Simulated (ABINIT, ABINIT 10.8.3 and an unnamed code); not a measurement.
# KRb2GaF6 (Fm-3m): one GW calculation in two programs

Aim: repeat a many-body step on KRb2GaF6 (Fm-3m) in a second program.

Program: ABINIT 10.8.3 and the unnamed code. Level of theory: PBEsol and many-body steps on it, plane waves. Results are calculated unless marked as measured.

### Step 1. The starting structure

The structure is cubic, space group Fm-3m (No. 225). The conventional cell has a = 8.757 Å, b = 8.757 Å, c = 8.757 Å, α = 90.00°, β = 90.00°, γ = 90.00°. Nearest to K lie 6 F at 2.48 Å. Nearest to Rb lie 12 F at 3.11 Å. Ga has 6 F at 1.90 Å nearest. F has 1 Ga at 1.90 Å and 1 K at 2.48 Å and 4 Rb at 3.11 Å nearest. Farther neighbours and most contacts between anions are not listed.

The cell and positions are those that the Materials Project relaxed with its own functionals (PBE, PBE+U or r2SCAN), kept fixed.

### Step 2. Empty states on the mesh, 2×2×2 mesh, 600 bands

This step: ABINIT 10.8.3; DFT, PBEsol, plane waves, norm-conserving pseudopotentials.

The sums over transitions need many empty states on a uniform mesh; this step solves for them.

Contents of run.abi:

```
acell 3*1.0 Angstrom
rprim 
  -0.000000000000 4.378547672900 4.378547672900
  4.378547672900 -0.000000000000 4.378547672900
  4.378547672900 4.378547672900 -0.000000000000
ntypat 4
znucl 19 37 31 9
natom 10
typat 1 2 2 3 4 4 4 4 4 4
xred 
  0.500000000000 0.500000000000 0.500000000000
  0.750000000000 0.750000000000 0.750000000000
  0.250000000000 0.250000000000 0.250000000000
  0.000000000000 0.000000000000 0.000000000000
  0.783440950000 0.216559050000 0.783440950000
  0.216559050000 0.216559050000 0.783440950000
  0.783440950000 0.783440950000 0.216559050000
  0.783440950000 0.216559050000 0.216559050000
  0.216559050000 0.783440950000 0.216559050000
  0.216559050000 0.783440950000 0.783440950000
pp_dirpath "pseudos"
pseudos "K.upf, Rb.upf, Ga.upf, F.upf"
ecut 45
ngkpt 2 2 2
nshiftk 1
shiftk 0 0 0
kptopt 1
chksymbreak 0
iscf -2
irdden 1
istwfk *1
nband 600
nbdbuf 54
tolwfr 1e-09
nstep 60
prtvol 0
indata_prefix "in"
outdata_prefix "out"
tmpdata_prefix "tmp"
```

Started as:

```sh
OMP_NUM_THREADS=1 mpirun -n 8 abinit run.abi > log
```

Numbers of over 12 decimals in the logs are rounded to 6 here.

Output:

```text
.Version 10.8.3 of ABINIT. v10.8.2 released Aug 2026.

 Symmetries : space group Fm -3 m (#225); Bravais cF (face-center cubic)
[... echo of the input left out ...]
== DATASET  1 ==================================================================
-   mpi_nproc: 8, omp_nthreads: 1 (-1 if OMP is not activated)
-    --> not optimal distribution: autoparal keyword recommended in input file <--

--- !DatasetInfo
iteration_state: {dtset: 1, }
dimensions: {natom: 10, nkpt: 3, mband: 600, nsppol: 1, nspinor: 1, nspden: 1, mpw: 16361, }
cutoff_energies: {ecut:  45.0, pawecutdg:  -1.0, }
[...]
4.54750    4.55090    4.56213    4.56231    4.56330    4.56459    4.56568    4.56618
   4.57122    4.57158    4.57287    4.57338    4.57544    4.57963    4.58118    4.61533
 prteigrs : prtvol=0 or 1, do not print more k-points.

== END DATASET(S) ==============================================================
================================================================================

 -outvars: echo values of variables after computation  --------
            nband         600
             nkpt           3
          spgroup         225
 [... the other variables as echoed above ...]

 Calculation completed.
```

Wall time 37 min (8 MPI ranks of Arm Neoverse N1, shared host); peak memory 1.4 GiB.

This step gave:

```yaml
gap: 6.190 eV
k_of_the_valence_top: 0, 0, 0
k_of_the_conduction_bottom: 0, 0, 0
least_direct_gap: 6.190 eV
k_points_computed: 3
lowest_point_of_the_top_converged_band_above_the_valence_top: 115.4721 eV
```

On this mesh the gap is 6.190 eV.

The density comes from a self-consistent run that is not shown.

### Step 3. Screening, 2×2×2 mesh, 249 bands, screening to 141.5 eV

The RPA dielectric matrix is built and inverted for each q.

This step: RPA screening on PBEsol, plane waves, norm-conserving pseudopotentials.

Edit run.abi of step 2 so:

```diff
@@ -28,10 +28,11 @@
 chksymbreak 0
-iscf -2
-irdden 1
 istwfk *1
-nband 600
-nbdbuf 54
-tolwfr 1e-09
-nstep 60
-prtvol 0
+occopt 1
+irdwfk 1
+optdriver 3
+nband 249
+ecuteps 5.2
+inclvkb 2
+awtr 1
+symchi 1
 indata_prefix "in"
```

Output:

```text
.Version 10.8.3 of ABINIT. v10.8.2 released Aug 2026.

 Symmetries : space group Fm -3 m (#225); Bravais cF (face-center cubic)
[... echo of the input left out ...]
== DATASET  1 ==================================================================
-   mpi_nproc: 8, omp_nthreads: 1 (-1 if OMP is not activated)

--- !DatasetInfo
iteration_state: {dtset: 1, }
dimensions: {natom: 10, nkpt: 3, mband: 249, nsppol: 1, nspinor: 1, nspden: 1, mpw: 16361, }
cutoff_energies: {ecut:  45.0, pawecutdg:  -1.0, }
electrons: {nelect:   9.00000000E+01, charge:   0.00000000E+00, occopt:   1.00000000E+00, tsmear:   1.00000000E-02, }

 SCREENING: Calculation of the susceptibility and dielectric matrices

 Based on a program developped by R.W. Godby, V. Olevano, G. Onida, and L. Reining.
 Incorporated in ABINIT by V. Olevano, G.-M. Rignanese, and M. Torrent.
.Using double precision arithmetic ; gwpc =  8

[... cell and pseudopotentials left out ...]
--------------------------------------------------------------------------------

 ==== K-mesh for the wavefunctions ====
 Number of points in the irreducible wedge :     3
[... list of points left out ...]
 Together with 48 symmetry operations and time-reversal symmetry
 yields     8 points in the full Brillouin Zone.

 ==== Q-mesh for the screening function ====
 Number of points in the irreducible wedge :     3
[... list of points left out ...]
 Together with 48 symmetry operations and time-reversal symmetry
 yields     8 points in the full Brillouin Zone.

 setmesh: FFT mesh size selected  =    48x   48x   48
          total number of points  =       110592

 vcoul_init : cutoff-mode = AUXILIARY_FUNCTION
 q-points for optical limit:   1
     1)      0.000010    0.000020    0.000030

- screening: taking advantage of time-reversal symmetry
- Maximum band index for partially occupied states nbvw = 45
- Remaining bands to be divided among processors   nbcw = 204
- Number of bands treated by each node ~25

 Number of electrons calculated from density =   90.0000; Expected =   90.0000
 average of density, n =  0.079438
 r_s =    1.4431
 omega_plasma =   27.1874 [eV]

 calculating chi0 at frequencies [eV] :
  1    0.000000E+00    0.000000E+00
  2    0.000000E+00    2.718745E+01

--------------------------------------------------------------------------------
  q-point number  1        q = ( 0.000000, 0.000000, 0.000000) [r.l.u.]
--------------------------------------------------------------------------------
[... chi0 elements left out ...]
 For q-point:  0.000010 0.000020 0.000030
  dielectric constant =   2.0645
  dielectric constant without local fields =   2.2738

  Average fulfillment of the sum rule on Im[epsilon] for q-point    1 :     50.20  [%]
[... wings left out ...]
  q-point number  2        q = ( 0.500000, 0.000000, 0.000000) [r.l.u.]
--------------------------------------------------------------------------------
[... chi0 elements left out ...]
  Average fulfillment of the sum rule on Im[epsilon] for q-point    2 :     53.86  [%]

 [... 1 further q-points ...]
```

The job ended after 5.1 min (8 MPI ranks; peak memory 5.8 GiB; 41 min of CPU time).

Numbers from this step:

| Quantity | Value |
| --- | --- |
| ε∞ with local fields, on this mesh, along the program's q direction | 2.064 |
| the same without local fields | 2.274 |
| plasma frequency | 27.19 eV |
| plane waves in the screening matrix | 645 |

Local fields lower ε∞ by 9 %. On a Γ-centred mesh this coarse the value itself is usually too large, while a short band sum pulls it down.

### Step 4. ABINIT, norm-conserving, Godby-Needs plasmon pole

The self-energy is evaluated for the states that the input lists, and the levels follow from it, in one-shot runs by the linearised quasiparticle equation.

This step: G0W0 on PBEsol, plane waves, norm-conserving pseudopotentials.

Edit run.abi of step 3 so:

```diff
@@ -31,8 +31,15 @@
 irdwfk 1
-optdriver 3
+optdriver 4
 nband 249
+gwcalctyp 0
+ecutsigx 45
+symsigma 1
+nkptgw 1
+kptgw 
+  0.0000000000 0.0000000000 0.0000000000
+bdgw 
+  43 48
 ecuteps 5.2
-inclvkb 2
-awtr 1
-symchi 1
+irdscr 1
+ppmodel 1
 indata_prefix "in"
```

Output:

```text
.Version 10.8.3 of ABINIT. v10.8.2 released Aug 2026.

 Symmetries : space group Fm -3 m (#225); Bravais cF (face-center cubic)
[... echo of the input left out ...]
== DATASET  1 ==================================================================
-   mpi_nproc: 8, omp_nthreads: 1 (-1 if OMP is not activated)

--- !DatasetInfo
iteration_state: {dtset: 1, }
dimensions: {natom: 10, nkpt: 3, mband: 249, nsppol: 1, nspinor: 1, nspden: 1, mpw: 16361, }
cutoff_energies: {ecut:  45.0, pawecutdg:  -1.0, }
electrons: {nelect:   9.00000000E+01, charge:   0.00000000E+00, occopt:   1.00000000E+00, tsmear:   1.00000000E-02, }

 SIGMA: Calculation of the GW corrections

 Based on a program developped by R.W. Godby, V. Olevano, G. Onida, and L. Reining.
 Incorporated in ABINIT by V. Olevano, G.-M. Rignanese, and M. Torrent.
.Using double precision arithmetic ; gwpc =  8

[... cell and pseudopotentials left out ...]
--------------------------------------------------------------------------------

 ==== K-mesh for the wavefunctions ====
 Number of points in the irreducible wedge :     3
[... list of points left out ...]
 Together with 48 symmetry operations and time-reversal symmetry
 yields     8 points in the full Brillouin Zone.

 ==== Q-mesh for screening function ====
 Number of points in the irreducible wedge :     3
[... list of points left out ...]
 Together with 48 symmetry operations and time-reversal symmetry
 yields     8 points in the full Brillouin Zone.

 vcoul_init : cutoff-mode = AUXILIARY_FUNCTION
 q-points for optical limit:   1
     1)      0.000010    0.000020    0.000030
 setmesh: FFT mesh size selected  =    72x   72x   72
          total number of points  =       373248

 Number of electrons calculated from density =   90.0000; Expected =   90.0000
 average of density, n =  0.079438
 r_s =    1.4431
 omega_plasma =   27.1874 [eV]

 === KS Band Gaps ===
  >>>> For spin  1
   Minimum direct gap =   6.1897 [eV], located at k-point      :   0.0000  0.0000  0.0000
   Fundamental gap    =   6.1897 [eV], Top of valence bands at :   0.0000  0.0000  0.0000
                                       Bottom of conduction at :   0.0000  0.0000  0.0000
 SIGMA fundamental parameters:
 PLASMON POLE MODEL  1
 number of plane-waves for SigmaX                16361
 number of plane-waves for SigmaC and W            645
 number of plane-waves for wavefunctions         16361
 number of bands                                   249
 number of independent spin polarizations            1
 number of spinorial components                      1
 number of k-points in IBZ                           3
 number of q-points in IBZ                           3
 number of symmetry operations                      48
 number of k-points in BZ                            8
 number of q-points in BZ                            8
 number of frequencies for dSigma/dE                 9
 frequency step for dSigma/dE [eV]                0.25
 number of omega for Sigma on real axis              0
 max omega for Sigma on real axis  [eV]           0.00
 zcut for avoiding poles [eV]                     0.10

 EPSILON^-1 parameters (SCR file):
 dimension of the eps^-1 matrix on file            645
 dimension of the eps^-1 matrix used               645
 number of plane-waves for wavefunctions         16361
 number of bands                                   249
 number of q-points in IBZ                           3
 number of frequencies                               2
 number of real frequencies                          1
 number of imag frequencies                          1

 matrix elements of self-energy operator (all in [eV])

 Perturbative Calculation

--- !SelfEnergy_ee
iteration_state: {dtset: 1, }
kpoint     : [   0.000,    0.000,    0.000, ]
spin       : 1
KS_gap     :    6.190
QP_gap     :    9.751
Delta_QP_KS:    3.561
data: !SigmaeeData |
     Band     E0 <VxcDFT>   SigX SigC(E0)      Z dSigC/dE  Sig(E)    E-E0       E
       43  -0.821 -22.439 -29.922   5.174   0.813  -0.230 -24.317  -1.878  -2.699
       44  -0.821 -22.439 -29.922   5.174   0.813  -0.230 -24.317  -1.878  -2.699
       45  -0.821 -22.439 -29.922   5.174   0.813  -0.230 -24.317  -1.878  -2.699
       46   5.369 -10.808  -6.266  -2.656   0.892  -0.121  -9.124   1.684   7.052
       47   8.334  -8.349  -3.744  -2.642   0.903  -0.108  -6.577   1.773  10.106
       48   8.334  -8.349  -3.744  -2.642   0.903  -0.108  -6.577   1.773  10.106

== END DATASET(S) ==============================================================
================================================================================

 -outvars: echo values of variables after computation  --------
           etotal      0.0000000000E+00
            nband         249
             nkpt           3
          spgroup         225
 [... the other variables as echoed above ...]

 Calculation completed.
```

Wall time 39 s (8 MPI ranks); peak memory 3.8 GiB; 5.2 min of CPU time.

Numbers from this step:

| Item | Value |
| --- | --- |
| G0W0 gap on the points computed | 9.751 eV |
| starting gap on the mesh | 6.190 eV |
| k of the valence top | 0, 0, 0 |
| k of the conduction bottom | 0, 0, 0 |
| Z at the valence top | 0.813 |
| Z at the conduction bottom | 0.892 |
| least direct G0W0 gap on the computed points | 9.751 eV |

The gap on the mesh goes from 6.19 eV to 9.75 eV, a correction of +3.56 eV.

### Step 5. Screening, 2×2×2 mesh, 249 bands, screening to 141.5 eV

This step: RPA screening on PBEsol, plane waves, norm-conserving pseudopotentials.

Edit run.abi of step 4 so:

```diff
@@ -31,15 +31,14 @@
 irdwfk 1
-optdriver 4
+optdriver 3
 nband 249
-gwcalctyp 0
-ecutsigx 45
-symsigma 1
-nkptgw 1
-kptgw 
-  0.0000000000 0.0000000000 0.0000000000
-bdgw 
-  43 48
 ecuteps 5.2
-irdscr 1
-ppmodel 1
+inclvkb 2
+awtr 1
+symchi 1
+gwcalctyp 2
+nfreqre 16
+freqremax 40 eV
+nfreqim 8
+spmeth 1
+nomegasf 120
 indata_prefix "in"
```

Output:

```text
.Version 10.8.3 of ABINIT. v10.8.2 released Aug 2026.

 Symmetries : space group Fm -3 m (#225); Bravais cF (face-center cubic)
[... echo of the input left out ...]
== DATASET  1 ==================================================================
-   mpi_nproc: 8, omp_nthreads: 1 (-1 if OMP is not activated)

--- !DatasetInfo
iteration_state: {dtset: 1, }
dimensions: {natom: 10, nkpt: 3, mband: 249, nsppol: 1, nspinor: 1, nspden: 1, mpw: 16361, }
cutoff_energies: {ecut:  45.0, pawecutdg:  -1.0, }
electrons: {nelect:   9.00000000E+01, charge:   0.00000000E+00, occopt:   1.00000000E+00, tsmear:   1.00000000E-02, }

 SCREENING: Calculation of the susceptibility and dielectric matrices

 Based on a program developped by R.W. Godby, V. Olevano, G. Onida, and L. Reining.
 Incorporated in ABINIT by V. Olevano, G.-M. Rignanese, and M. Torrent.
.Using double precision arithmetic ; gwpc =  8

[... cell and pseudopotentials left out ...]
--------------------------------------------------------------------------------

 ==== K-mesh for the wavefunctions ====
 Number of points in the irreducible wedge :     3
[... list of points left out ...]
 Together with 48 symmetry operations and time-reversal symmetry
 yields     8 points in the full Brillouin Zone.

 ==== Q-mesh for the screening function ====
 Number of points in the irreducible wedge :     3
[... list of points left out ...]
 Together with 48 symmetry operations and time-reversal symmetry
 yields     8 points in the full Brillouin Zone.

 setmesh: FFT mesh size selected  =    48x   48x   48
          total number of points  =       110592

 vcoul_init : cutoff-mode = AUXILIARY_FUNCTION
 q-points for optical limit:   1
     1)      0.000010    0.000020    0.000030

- screening: taking advantage of time-reversal symmetry
- Maximum band index for partially occupied states nbvw = 45
- Remaining bands to be divided among processors   nbcw = 204
- Number of bands treated by each node ~25

 Number of electrons calculated from density =   90.0000; Expected =   90.0000
 average of density, n =  0.079438
 r_s =    1.4431
 omega_plasma =   27.1874 [eV]

 calculating chi0 at frequencies [eV] :
  1    0.000000E+00    0.000000E+00
  2    2.666667E+00    0.000000E+00
  3    5.333333E+00    0.000000E+00
[...]
23    0.000000E+00    6.924170E+01
 24    0.000000E+00    9.749306E+01

--------------------------------------------------------------------------------
  q-point number  1        q = ( 0.000000, 0.000000, 0.000000) [r.l.u.]
--------------------------------------------------------------------------------
[... chi0 elements left out ...]
  [... further frequencies ...]

 No. of calculated frequencies >  15, stop printing
 For q-point:  0.000010 0.000020 0.000030
  dielectric constant =   2.0707
  dielectric constant without local fields =   2.2815

  Average fulfillment of the sum rule on Im[epsilon] for q-point    1 :     50.20  [%]
[... wings left out ...]
  q-point number  2        q = ( 0.500000, 0.000000, 0.000000) [r.l.u.]
--------------------------------------------------------------------------------
[... chi0 elements left out ...]
  [... further frequencies ...]

 No. of calculated frequencies >  15, stop printing
  Average fulfillment of the sum rule on Im[epsilon] for q-point    2 :     53.86  [%]

 [... 1 further q-points ...]
```

It took 5.5 min on 8 MPI ranks; peak memory 11 GiB.

Numbers from this step:

```
ε∞ with local fields, on this mesh, along the program's q direction : 2.071
the same without local fields                                       : 2.281
plasma frequency                                                    : 27.19 eV
plane waves in the screening matrix                                 : 645
```

(Part 1 of 2 ends here.)

[Paths, hosts, dates, memory and timing lines, banners, echoed tables and standing remarks are left out of the program output.]

[Logs are printed without paths, hosts, clocks, repeated set-up lines and the standing remarks that a program may print on its own settings, such as how far it seeks lower states.]

[Runs of the session that timed out or met a known fault of the program may be left out.]

[Hosts, paths, dates, database ids (printed as entryN), source tags and the programs' standing remarks are cut or masked in the printed files.]

[G0W0 gaps are taken among the corrected bands and points alone; a level outside them can change the order at an edge.]

[Where the unnamed code stands beside ABINIT at settings called matched, ABINIT's density can come from a denser mesh and the files from another edition; pairs whose starting gaps differed by over 0.03 eV were left out, so agreement reads better than it is.]
